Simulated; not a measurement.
# Ga2O3 (R-3c): V_Ga-H, q = 0

Aim: the structure, spin and electronic states of V_Ga-H in Ga2O3 (R-3c) with charge 0. The model is a cell of 80 host atoms with 1 Ga taken out and 1 H put in.

Program: an electronic-structure code. Level of theory: plane-wave PAW DFT, PBEsol; relaxation and single points of a defect supercell. Results are calculated unless marked as measured.

## Step 1: The structure

The cell holds 80 atoms: 31 Ga, 48 O and 1 H. Cell: a = 10.665 Å, b = 10.665 Å, c = 10.665 Å, α = 55.9°, β = 55.9°, γ = 55.9°. It derives from Ga2O3 (space group R-3c). Nearest the centre at fractional (0.572, 0.572, 0.572): H80 at 0.93 Å, O57 at 1.93 Å, O35 at 1.93 Å, O66 at 1.93 Å, O68 at 2.08 Å, O39 at 2.08 Å, O60 at 2.08 Å, Ga73 at 2.84 Å.

Structure file:

```xyz
80
Lattice="5.0010 2.8873 8.9658 -5.0010 2.8873 8.9658 0.0000 -5.7747 8.9658" Properties=species:S:1:pos:R:3 pbc="T T T"
Ga    0.0000    0.0000   11.5084
Ga    0.0000    0.0000    8.6647
Ga    0.0000    0.0000    1.9403
Ga    0.0000    0.0000    4.7840
O     0.7571    1.5760    5.6036
O     0.9863   -1.4437    5.6036
O    -1.7434   -0.1323    5.6036
O    -0.7571   -1.5760    7.8451
O     1.7434    0.1323    7.8451
O    -0.9863    1.4437    7.8451
Ga    0.0000   -2.8873   15.9913
Ga    0.0000   -2.8873   13.1476
Ga    0.0000   -2.8873    6.4232
Ga    0.0000   -2.8873    9.2670
O     0.7571   -1.3114   10.0866
O     0.9863   -4.3310   10.0866
O    -1.7434   -3.0197   10.0866
O    -0.7571   -4.4633   12.3280
O     1.7434   -2.7550   12.3280
O    -0.9863   -1.4437   12.3280
Ga   -2.5005    1.4437   15.9913
Ga   -2.5005    1.4437   13.1476
Ga   -2.5005    1.4437    6.4232
Ga   -2.5005    1.4437    9.2670
O    -1.7434    3.0197   10.0866
O    -1.5142    0.0000   10.0866
O    -4.2439    1.3114   10.0866
O    -3.2576   -0.1323   12.3280
O    -0.7571    1.5760   12.3280
O    -3.4868    2.8873   12.3280
Ga   -2.5005   -1.4437   20.4742
Ga   -2.5005   -1.4437   17.6305
Ga   -2.5005   -1.4437   10.9061
Ga   -2.5005   -1.4437   13.7499
O    -1.7434    0.1323   14.5695
O    -1.5142   -2.8873   14.5695
O    -4.2439   -1.5760   14.5695
O    -3.2576   -3.0197   16.8109
O    -0.7571   -1.3114   16.8109
O    -3.4868    0.0000   16.8109
Ga    2.5005    1.4437   15.9913
Ga    2.5005    1.4437   13.1476
Ga    2.5005    1.4437    6.4232
Ga    2.5005    1.4437    9.2670
O     3.2576    3.0197   10.0866
O     3.4868    0.0000   10.0866
O     0.7571    1.3114   10.0866
O     1.7434   -0.1323   12.3280
O     4.2439    1.5760   12.3280
O     1.5142    2.8873   12.3280
Ga    2.5005   -1.4437   20.4742
Ga    2.5005   -1.4437   17.6305
Ga    2.5005   -1.4437   10.9061
Ga    2.5005   -1.4437   13.7499
O     3.2576    0.1323   14.5695
O     3.4868   -2.8873   14.5695
O     0.7571   -1.5760   14.5695
O     1.7434   -3.0197   16.8109
O     4.2439   -1.3114   16.8109
O     1.5142    0.0000   16.8109
Ga    0.0000    2.8873   20.4742
Ga    0.0000    2.8873   17.6305
Ga    0.0000    2.8873   10.9061
Ga    0.0000    2.8873   13.7499
O     0.7571    4.4633   14.5695
O     0.9863    1.4437   14.5695
O    -1.7434    2.7550   14.5695
O    -0.7571    1.3114   16.8109
O     1.7434    3.0197   16.8109
O    -0.9863    4.3310   16.8109
Ga    0.0000    0.0000   24.9572
Ga    0.0000    0.0000   22.1134
Ga    0.0000    0.0000   18.2328
O     0.7571    1.5760   19.0524
O     0.9863   -1.4437   19.0524
O    -1.7434   -0.1323   19.0524
O    -0.7571   -1.5760   21.2938
O     1.7434    0.1323   21.2938
O    -0.9863    1.4437   21.2938
H    -0.8395    0.0629   14.9952
```

Screening for the image-charge correction: ε∞ = (4.48, 4.48, 4.34), ε0 = (13.08, 13.08, 18.82), from a response run on this crystal (DFPT, PBEsol) at that run's own cell.

The cell's shortest repeat is 10.0 Å.

The total moment is held at 2 μB.

## Step 2: Geometry, PBEsol

Each atom starts 0.05 Å or so off its site in a random direction. Forces are taken at one point at (¼, ¼, ¼). The moment is locked at 2 μB to get this spin state; other moments, where tried, are runs of their own.

Input file q0_M2.relax/input.yaml:

```yaml
crystal:
  lattice:
    - [2.50051634, 1.4436738, 4.48291352]
    - [-2.50051634, 1.4436738, 4.48291352]
    - [0.0, -2.88734754, 4.48291354]
  atoms:
    - { symbol: Ga, position: [0.85572467, 0.85572467, 0.85572467] }
    - { symbol: Ga, position: [0.64427533, 0.64427533, 0.64427533] }
    - { symbol: Ga, position: [0.14427533, 0.14427533, 0.14427533] }
    - { symbol: Ga, position: [0.35572467, 0.35572467, 0.35572467] }
    - { symbol: O, position: [0.75, 0.4472156, 0.0527844] }
    - { symbol: O, position: [0.4472156, 0.0527844, 0.75] }
    - { symbol: O, position: [0.0527844, 0.75, 0.4472156] }
    - { symbol: O, position: [0.25, 0.5527844, 0.9472156] }
    - { symbol: O, position: [0.9472156, 0.25, 0.5527844] }
    - { symbol: O, position: [0.5527844, 0.9472156, 0.25] }
  supercell: [2, 2, 2]
  defects:
    - { vacancy: 72 }
    - { interstitial: { symbol: H, position: [0.477196, 0.645057, 0.550226] } }
basis:
  ecutwfc: 420
  xc_grid: 2
hamiltonian:
  xc: pbesol
  pseudopotentials: { kind: paw, paw: { folder: soft_1 }, xc_functional: pbe }
kpoints:
  mp_grid: { grid: [1, 1, 1], shift: [0.25, 0.25, 0.25] }
magnetization:
  spin_polarized: true
  initial_magnetization: 2
  spin_locking: { lock_magnetization: hard }
scf:
  occupations: { method: fixed }
  max_iter: 80
output:
  forces: true
  charged_corrections:
    epsilon: [4.48, 4.48, 4.34]
    static_epsilon: [13.08, 13.08, 18.82]
    defect_position: [0.572138, 0.572138, 0.572138]
relax:
  f_tol: 0.02
  max_steps: 80
  random_displacement: { amplitude: 0.05, seed: 124 }
checkpoint:
  write: "../q0_M2.relax.run"
  compress: false
  write_wavefunctions: true
  write_every: 100000
```

Launch:

```sh
$ dft run input.yaml --threads 4 --pin off --max-ram 15073MiB --backend cpu --events-out ev --progress --plain --runs-dir out
```

Numbers of over 12 decimals in the logs are rounded to 6 here.

Output:

```text
[... repeated set-up lines and file paths are left out, and long positions are rounded to six places ...]
Engine: dft, aarch64-unknown-linux-gnu
Pseudopotentials: kind: paw
Pseudopotential: Ga, paw, valence charge 13, recommended cutoff 420 eV (normal), soft_1/Ga.paw
Pseudopotential: O, paw, valence charge 6, recommended cutoff 420 eV (normal), soft_1/O.paw
Pseudopotential: H, paw, valence charge 1, recommended cutoff 420 eV (normal), soft_1/H.paw
Functional definition: PBEsol
  exchange = pbesol_x
  correlation = pbesol_c
Crystal: 80 atoms, lattice volume = 776.784 Å³
Basis set: ecut = 420 eV, 15215 PW (Γ), exchange–correlation on 144×144×144 points (8 copies of the dense FFT grid, shifted against one another)
Bands: 427, of which v1, the nominal top of the filled ones, is band 346 counted from 1 (345 counted from 0)
Symmetry: 1 space group operations
k-points: 1
Non-local potential: Ga, projectors of the file, l = 0: 2, l = 1: 2, l = 2: 3, l = 3: 1
Non-local potential: O, projectors of the file, l = 0: 2, l = 1: 2, l = 2: 1
Non-local potential: H, projectors of the file, l = 0: 2, l = 1: 1
PAW form: soft (Blöchl's): semilocal exchange-correlation on the pseudo side does not see the compensation charge
PAW frozen core: Ga, regenerated for the run's functional, and the local potential with it (the file was generated under x = pbe(κ = 0.804, μ = 0.219515), c = pbe(β = 0.066725))
PAW frozen core: O, regenerated for the run's functional, and the local potential with it (the file was generated under x = pbe(κ = 0.804, μ = 0.219515), c = pbe(β = 0.066725))
PAW one-centre angular grid: Ga, 590 points (default); XC on 64 Gauss nodes
PAW one-centre angular grid: O, 110 points (default); XC on 64 Gauss nodes
PAW one-centre angular grid: H, 110 points (default); XC on 64 Gauss nodes
Initial density: superposition of atomic densities (chi_scale 0.1, normalization cell, long waves kept (reshape's long-wave potential 0.35 eV rms))
Starting moments: Σ|m| = 2 μB on 80 of 80 sites
Initial wavefunctions: pseudopotential atomic-orbital guess
Functional: x = pbesol(κ = 0.804, μ = 0.123457), c = pbesol(β = 0.046)
SCF iter   1: F=—  HF=-143015.632144 eV  |F-HF|=—  |Δ(HF+E_count)|=         —  Δρ=6.63e-2 (↑5.82e-2 ↓6.63e-2)  dr2=5.54e1  dr2_m=1.14e0  M=2.000 μB ∫|m|=2.105 μB  β_m=0.30  ethr=3.10e-3  ⟨swp⟩=4.0  Hψ=2354  notcnv=0  defer=150
preconditioner: auto → Resta (q_TF=auto, 2.676 Å⁻¹)  ε∞=4.4  [insulator: Δε(μ)=0.170 eV  Ē_g=18.893 eV  n_scr=264 (ndim 8)  ℏωp=35.0 eV  f_vac=0.000  ε∞_Penn≈4.4]
spin=Collinear: Resta preconditioning applied to the charge; magnetization (m = ρ↑ − ρ↓) channel mixes plain (no charge-response kernel on spin).
SCF iter   2: F=—  HF=-143006.389136 eV  |F-HF|=—  |Δ(HF+E_count)|=    9.24e0  Δρ=4.77e-2 (↑3.95e-2 ↓4.77e-2)  dr2=2.94e1  dr2_m=9.97e-1  M=2.000 μB ∫|m|=2.110 μB  β_m=0.51  ethr=3.10e-3  ⟨swp⟩=3.0  Hψ=1532  notcnv=0  defer=158
SCF iter   3: F=—  HF=-143002.020370 eV  |F-HF|=—  |Δ(HF+E_count)|=    4.37e0  Δρ=3.59e-2 (↑2.09e-2 ↓3.59e-2)  dr2=1.79e1  dr2_m=1.04e0  M=2.000 μB ∫|m|=2.183 μB  β_m=0.55  ethr=3.10e-3  ⟨swp⟩=2.5  Hψ=1577  notcnv=0  defer=155
SCF iter   4: F=—  HF=-142998.205938 eV  |F-HF|=—  |Δ(HF+E_count)|=    3.81e0  Δρ=2.40e-2 (↑5.38e-3 ↓2.40e-2)  dr2=6.94e0  dr2_m=9.10e-1  M=2.000 μB ∫|m|=2.237 μB  β_m=0.54  ethr=2.59e-3  ⟨swp⟩=2.0  Hψ=1310  notcnv=0  defer=158
SCF iter   5: F=—  HF=-142998.110294 eV  |F-HF|=—  |Δ(HF+E_count)|=   9.56e-2  Δρ=2.28e-2 (↑4.49e-3 ↓2.28e-2)  dr2=7.08e0  dr2_m=7.72e-1  M=2.000 μB ∫|m|=2.243 μB  β_m=0.43  ethr=1.00e-3  ⟨swp⟩=2.5  Hψ=1531  notcnv=0  defer=158
SCF iter   6: F=—  HF=-142997.605535 eV  |F-HF|=—  |Δ(HF+E_count)|=   5.05e-1  Δρ=1.15e-2 (↑2.46e-3 ↓1.15e-2)  dr2=1.32e0  dr2_m=2.60e-1  M=2.000 μB ∫|m|=2.203 μB  β_m=0.67  ethr=1.00e-3  ⟨swp⟩=2.0  Hψ=1307  notcnv=0  defer=158
SCF iter   7: F=—  HF=-142997.682490 eV  |F-HF|=—  |Δ(HF+E_count)|=   7.70e-2  Δρ=1.67e-2 (↑2.27e-3 ↓1.67e-2)  dr2=3.27e0  dr2_m=4.18e-1  M=2.000 μB ∫|m|=2.233 μB  β_m=0.48  ethr=1.91e-4  ⟨swp⟩=2.0  Hψ=1419  notcnv=0  defer=158  recentre
SCF iter   8: F=—  HF=-142997.620575 eV  |F-HF|=—  |Δ(HF+E_count)|=   6.19e-2  Δρ=7.42e-3 (↑1.25e-3 ↓7.42e-3)  dr2=6.54e-1  dr2_m=8.71e-2  M=2.000 μB ∫|m|=2.204 μB  β_m=0.41  ethr=1.91e-4  ⟨swp⟩=2.0  Hψ=1128  notcnv=0  defer=158
SCF iter   9: F=—  HF=-142997.601192 eV  |F-HF|=—  |Δ(HF+E_count)|=   1.94e-2  Δρ=4.51e-3 (↑6.10e-4 ↓4.51e-3)  dr2=2.10e-1  dr2_m=3.59e-2  M=2.000 μB ∫|m|=2.206 μB  β_m=0.45  ethr=9.45e-5  ⟨swp⟩=2.0  Hψ=709  notcnv=0  defer=158
SCF iter  10: F=—  HF=-142997.598065 eV  |F-HF|=—  |Δ(HF+E_count)|=   3.13e-3  Δρ=5.58e-3 (↑3.36e-4 ↓5.58e-3)  dr2=3.27e-1  dr2_m=5.72e-2  M=2.000 μB ∫|m|=2.212 μB  β_m=0.73  ethr=3.04e-5  ⟨swp⟩=2.0  Hψ=1009  notcnv=0  defer=158
SCF iter  11: F=—  HF=-142997.607687 eV  |F-HF|=—  |Δ(HF+E_count)|=   9.62e-3  Δρ=5.08e-3 (↑7.57e-4 ↓5.08e-3)  dr2=3.01e-1  dr2_m=3.86e-2  M=2.000 μB ∫|m|=2.213 μB  β_m=0.49  ethr=3.04e-5  ⟨swp⟩=2.0  Hψ=1421  notcnv=0  defer=158
SCF iter  12: F=—  HF=-142997.595631 eV  |F-HF|=—  |Δ(HF+E_count)|=   1.21e-2  Δρ=2.92e-3 (↑2.48e-4 ↓2.92e-3)  dr2=9.23e-2  dr2_m=1.45e-2  M=2.000 μB ∫|m|=2.209 μB  β_m=0.47  ethr=3.04e-5  ⟨swp⟩=2.0  Hψ=716  notcnv=0  defer=157
SCF iter  13: F=—  HF=-142997.593819 eV  |F-HF|=—  |Δ(HF+E_count)|=   1.81e-3  Δρ=2.31e-3 (↑9.13e-5 ↓2.31e-3)  dr2=5.06e-2  dr2_m=9.34e-3  M=2.000 μB ∫|m|=2.204 μB  β_m=0.70  ethr=1.33e-5  ⟨swp⟩=1.5  Hψ=703  notcnv=0  defer=155
SCF iter  14: F=—  HF=-142997.593137 eV  |F-HF|=—  |Δ(HF+E_count)|=   6.82e-4  Δρ=7.10e-4 (↑1.31e-4 ↓7.10e-4)  dr2=5.10e-3  dr2_m=7.79e-4  M=2.000 μB ∫|m|=2.207 μB  β_m=0.56  ethr=7.32e-6  ⟨swp⟩=1.5  Hψ=703  notcnv=0  defer=155
SCF iter  15: F=—  HF=-142997.592509 eV  |F-HF|=—  |Δ(HF+E_count)|=   6.28e-4  Δρ=1.22e-3 (↑9.76e-5 ↓1.22e-3)  dr2=1.67e-2  dr2_m=2.51e-3  M=2.000 μB ∫|m|=2.209 μB  β_m=0.39  ethr=7.37e-7  ⟨swp⟩=2.0  Hψ=1382  notcnv=0  defer=154  recentre
SCF iter  16: F=—  HF=-142997.592137 eV  |F-HF|=—  |Δ(HF+E_count)|=   3.72e-4  Δρ=4.73e-4 (↑3.69e-5 ↓4.73e-4)  dr2=1.93e-3  dr2_m=4.04e-4  M=2.000 μB ∫|m|=2.206 μB  β_m=0.38  ethr=7.37e-7  ⟨swp⟩=2.0  Hψ=1301  notcnv=0  defer=153
SCF iter  17: F=—  HF=-142997.592130 eV  |F-HF|=—  |Δ(HF+E_count)|=   7.84e-6  Δρ=1.67e-4 (↑2.76e-5 ↓1.67e-4)  dr2=2.30e-4  dr2_m=4.88e-5  M=2.000 μB ∫|m|=2.207 μB  β_m=0.48  ethr=2.79e-7  ⟨swp⟩=1.5  Hψ=891  notcnv=0  defer=153
[...]
SCF iter  11: F=—  HF=-142999.741998 eV  |F-HF|=—  |Δ(HF+E_count)|=   7.22e-5  Δρ=6.65e-4 (↑1.45e-5 ↓6.65e-4)  dr2=4.49e-3  dr2_m=7.85e-4  M=2.000 μB ∫|m|=2.217 μB  β_m=0.35  ethr=3.64e-7  ⟨swp⟩=1.0  Hψ=701  notcnv=0  defer=153
SCF iter  12: F=—  HF=-142999.741976 eV  |F-HF|=—  |Δ(HF+E_count)|=   2.25e-5  Δρ=2.90e-4 (↑8.23e-6 ↓2.90e-4)  dr2=8.64e-4  dr2_m=1.51e-4  M=2.000 μB ∫|m|=2.217 μB  β_m=0.27  ethr=3.64e-7  ⟨swp⟩=1.0  Hψ=701  notcnv=0  defer=153
SCF iter  13: F=—  HF=-142999.741971 eV  |F-HF|=—  |Δ(HF+E_count)|=   5.29e-6  Δρ=7.72e-5 (↑7.02e-6 ↓7.72e-5)  dr2=5.31e-5  dr2_m=1.11e-5  M=2.000 μB ∫|m|=2.217 μB  β_m=0.35  ethr=1.25e-7  ⟨swp⟩=1.0  Hψ=701  notcnv=0  defer=153
SCF iter  14: F=—  HF=-142999.741132 eV  |F-HF|=—  |Δ(HF+E_count)|=   8.38e-4  Δρ=7.61e-5 (↑5.39e-6 ↓7.61e-5)  dr2=6.06e-5  dr2_m=1.03e-5  M=2.000 μB ∫|m|=2.217 μB  β_m=0.35  ethr=7.67e-9  ⟨swp⟩=2.0  Hψ=783  notcnv=0  defer=153
SCF iter  15: F=—  HF=-142999.741131 eV  |F-HF|=—  |Δ(HF+E_count)|=   6.40e-7  Δρ=3.06e-5 (↑3.82e-6 ↓3.06e-5)  dr2=8.96e-6  dr2_m=1.69e-6  M=2.000 μB ∫|m|=2.217 μB  β_m=0.41  ethr=7.67e-9  ⟨swp⟩=1.5  Hψ=702  notcnv=0  defer=153
SCF iter  16: F=—  HF=-142999.741131 eV  |F-HF|=—  |Δ(HF+E_count)|=   5.60e-8  Δρ=1.46e-5 (↑2.09e-6 ↓1.46e-5)  dr2=2.31e-6  dr2_m=3.65e-7  M=2.000 μB ∫|m|=2.217 μB  β_m=0.38  ethr=1.29e-9  ⟨swp⟩=2.0  Hψ=709  notcnv=0  defer=153
iter 17 did not close the SCF: its close was put off for a magnetic moment that had not settled (scf_convergence_deferred on its scf_iter line)
SCF iter  17: F=-142999.741131 eV  HF=-142999.741131 eV  |F-HF|=4.92e-8  |Δ(HF+E_count)|=   2.85e-8  Δρ=2.62e-6 (↑1.04e-6 ↓2.62e-6)  dr2=7.48e-8  dr2_m=1.20e-8  M=2.000 μB ∫|m|=2.217 μB  β_m=0.43  ethr=1.45e-11  ⟨swp⟩=2.5  Hψ=2269  notcnv=0
iter 18 did not close the SCF: its close was put off for a magnetic moment that had not settled (scf_convergence_deferred on its scf_iter line)
SCF iter  18: F=-142999.741131 eV  HF=-142999.741131 eV  |F-HF|=3.65e-8  |Δ(HF+E_count)|=  4.66e-10  Δρ=2.24e-6 (↑4.71e-7 ↓2.24e-6)  dr2=5.00e-8  dr2_m=8.86e-9  M=2.000 μB ∫|m|=2.217 μB  β_m=0.46  ethr=1.08e-11  ⟨swp⟩=1.0  Hψ=1564  notcnv=0
iter 19 did not close the SCF: its close was put off for a magnetic moment that had not settled (scf_convergence_deferred on its scf_iter line)
SCF iter  19: F=-142999.741131 eV  HF=-142999.741131 eV  |F-HF|=4.62e-8  |Δ(HF+E_count)|=  9.90e-10  Δρ=2.31e-6 (↑2.25e-7 ↓2.31e-6)  dr2=5.70e-8  dr2_m=9.07e-9  M=2.000 μB ∫|m|=2.217 μB  β_m=0.36  ethr=7.23e-12  ⟨swp⟩=1.0  Hψ=1563  notcnv=0
iter 20 did not close the SCF: its close was put off for a magnetic moment that had not settled (scf_convergence_deferred on its scf_iter line)
SCF iter  20: F=-142999.741131 eV  HF=-142999.741131 eV  |F-HF|=1.00e-8  |Δ(HF+E_count)|=  1.75e-10  Δρ=1.04e-6 (↑1.08e-7 ↓1.04e-6)  dr2=1.23e-8  dr2_m=1.83e-9  M=2.000 μB ∫|m|=2.217 μB  β_m=0.29  ethr=7.23e-12  ⟨swp⟩=1.0  Hψ=1563  notcnv=0
SCF iter  21: F=-142999.741131 eV  HF=-142999.741131 eV  |F-HF|=1.48e-9  |Δ(HF+E_count)|=  5.82e-11  Δρ=4.48e-7 (↑8.34e-8 ↓4.48e-7)  dr2=2.04e-9  dr2_m=3.48e-10  M=2.000 μB ∫|m|=2.217 μB  ethr=1.77e-12  ⟨swp⟩=1.0  Hψ=1563  notcnv=0
SCF 8 converged in 21 iterations: F = -142999.741131 eV  dr2 = 2.04e-9
relax step   8: F+E_penalty+E_count = -142999.74113135 eV  Δ(F+E_penalty+E_count) = -8.812e-5 eV  max|allowed force component| = 1.538e-2 eV/Å  Δτ_max = 0.0073 Å  (21 SCF iters, accepted)
NSCF: frozen V_eff on 1 k-points
the band table was solved once a step of the walk had ended and its energy, with any forces and stress, was formed, with the checks that follow a solve (3265 applications of the Hamiltonian). They found nothing against the state; [...]
SCF converged after 21 iterations
Stability checked in part: among states of this total moment the steps that led to this state did not find it unstable. No probe was made; neither looks for a lower state of another moment (fixed_total_moment; see scf.lower_state_search)
Magnetization: 2.0000 μB (347.0000 up, 345.0000 down)
Absolute magnetization: 2.2152 μB (∫|ρ↑−ρ↓|, with the PAW one-centre terms)
Spin contamination: 0.0046 ħ² per cell (⟨S²⟩ above its minimum at these occupations)
Per-site moments (μB) at R_I (Å): [(-8.25692384230369e-5, 0.796210), (0.000331748, 0.794102), (-2.6149379096446448e-5, 0.793733), [... 77 left out ...]
Free energy (F): -142999.741131 eV
Harris-Foulkes:  -142999.741131 eV  (|F-HF|=1.48e-9)
Internal energy: -142999.741131 eV  (E = F + TS)
E sigma→0 (E₀):  -142999.741131 eV
Fermi energy:    8.742028 (↑ 8.527927, ↓ 8.742028) eV
--- Per-component energies (eV) ---
  E_band       = -263.113926
  E_kinetic    = 11596.816869
  E_local      = -51844.954250  (includes V_loc(G=0)·N_el)
  E_nonlocal   = -121.139653
  E_hartree    = 30712.342420
  E_xc         = -5309.996176
  E_vxc        = -6064.806069  (∫ρ·V_xc dr)
  E_paw        = -68370.700170  (= ΣΔE_a)
  E_vpaw       = -15253.746633  (= ΣTr[D̂ρ^β])
  E_aug_tail   = 0.030736  (compensation charges beyond the density's cutoff)
  E_ewald      = -59690.587079
  E_core_change = 28.446172  (= ΣΔE_core)
  E_smearing   = -0.000000  (= −TS)
  E_closure    = -0.000000  (closes the sum)
  Σ components = -142999.741131   (vs F -142999.741131, Δ=0.00e0)
--- Forces (eV/Å), atoms counted from 1 ---
  atom   1  Ga    -0.00479218    -0.01333925    -0.00407442
  atom   2  Ga    -0.01113621     0.00214621    -0.00580772
  [... 8 atoms left out ...]
  atom  11  Ga    -0.00766258     0.00811260     0.00373155
  [... 23 atoms left out ...]
  atom  35  O     -0.00589871     0.00368546     0.00605269
  [... 3 atoms left out ...]
  atom  39  O     -0.00112335    -0.00089544     0.00339491
  [... 1 atom left out ...]
  atom  41  Ga    -0.00470536     0.00494077     0.00561809
  [... 15 atoms left out ...]
  atom  57  O     -0.00010387    -0.00895130    -0.00110428
  [... 2 atoms left out ...]
  atom  60  O     -0.00037318     0.00366290    -0.00059179
  [... 5 atoms left out ...]
  atom  66  O     -0.00587938    -0.00957853     0.00102174
  [... 1 atom left out ...]
  atom  68  O      0.00071392     0.00100333    -0.00207616
  [... 4 atoms left out ...]
  atom  73  Ga     0.00621114     0.00152498    -0.00679642
  [... 6 atoms left out ...]
  atom  80  H      0.00299916    -0.00350989    -0.00154235
  max |Σ_I F_I| component: 3.11e-5 eV/Å
--- Band table (eV) ---
  k-point 0 ↑: bands = ["-10.3399", "-10.0294", "-9.7040", "-9.4375", [... 419 left out ...] "20.4044", "20.4905", "20.5642", "20.6821"]
  k-point 0 ↓: bands = ["-10.3147", "-10.0071", "-9.6629", "-9.4141", [... 419 left out ...] "20.4178", "20.5023", "20.5805", "20.6957"]
--- Relaxed structure (8 steps of the walk, 8 accepted, 0 SCFs on fresh bases) ---
  F+E_penalty+E_count = -142999.74113135 eV   max|allowed force component| = 1.538e-2 eV/Å
  atoms:
    - { symbol: Ga, position: [0.426873, 0.428238, 0.427648] }
    - { symbol: Ga, position: [0.319167, 0.323358, 0.321129] }
    [... 8 atoms left out ...]
    - { symbol: Ga, position: [0.431325, 0.435429, 0.917165] }
    [... 23 atoms left out ...]
    - { symbol: O, position: [0.371241, 0.723710, 0.530581] }
    [... 3 atoms left out ...]
    - { symbol: O, position: [0.470142, 0.631059, 0.789097] }
    [... 1 atom left out ...]
    - { symbol: Ga, position: [0.914822, 0.432415, 0.434251] }
    [... 15 atoms left out ...]
    - { symbol: O, position: [0.520839, 0.365610, 0.735496] }
    [... 2 atoms left out ...]
    - { symbol: O, position: [0.787856, 0.470083, 0.631944] }
    [... 5 atoms left out ...]
    - { symbol: O, position: [0.733524, 0.521678, 0.366135] }
    [... 1 atom left out ...]
    - { symbol: O, position: [0.629199, 0.788567, 0.470648] }
    [... 4 atoms left out ...]
    - { symbol: Ga, position: [0.671702, 0.675458, 0.673936] }
    [... 6 atoms left out ...]
    - { symbol: H, position: [0.467528, 0.623759, 0.543240] }
```

Wall time 11 min (4 threads of Arm Neoverse V1, shared host); peak memory 3.9 GiB.

Step by step:

```
step  energy less that of the first step (eV)  largest force component (eV/Å)
   1                                   0.0000                          2.2149
   2                                  -1.4410                          1.3597
   3                                  -1.9377                          2.7385
   4                                  -2.1291                          0.1585
   5                                  -2.1405                          0.1137
   6                                  -2.1479                          0.0753
   7                                  -2.1489                          0.0256
   8                                  -2.1490                          0.0154
```

The atoms that moved most (Å, from the sites as typed, ahead of the random displacement, the mean shift of all atoms taken out):

```
atom      dx      dy      dz  length
 H80   0.064  -0.046  -0.343   0.352
 O60   0.081  -0.014   0.131   0.155
 O39  -0.041  -0.063   0.135   0.155
 O68  -0.034   0.067   0.118   0.140
 O57   0.025  -0.109  -0.030   0.116
Ga73  -0.013   0.001  -0.114   0.115
 O66   0.079   0.069  -0.035   0.111
Ga41  -0.082  -0.058  -0.021   0.103
```

The largest force component ends at 0.0154 eV/Å, within the tolerance of 0.02 eV/Å. The energy fell by 2.15 eV, counted from the randomly displaced start.

The atoms nearest to the centre after the run:

```
atom  distance (Å)
 H80         1.072
 O35         1.944
 O66         2.032
 O57         2.042
 O68         2.215
 O60         2.224
 O39         2.230
Ga73         2.732
```

Neighbours of the added atoms: H80: O35 0.99, O57 2.31, O66 2.37 Å.

[end of part 1 of 2]

[Logs are printed without paths, hosts, clocks, repeated set-up lines and the standing remarks that a program may print on its own settings, such as how far it seeks lower states.]

[Hosts, paths, dates, database ids (printed as entryN), source tags and the programs' standing remarks are cut or masked in the printed files.]

[A defect's name tells the site on which it was built; relaxed atoms can leave that site.]

[For some hosts the program warned that the k-mesh of the response run may be too coarse for force constants and the static dielectric constant; such warnings are not shown here.]
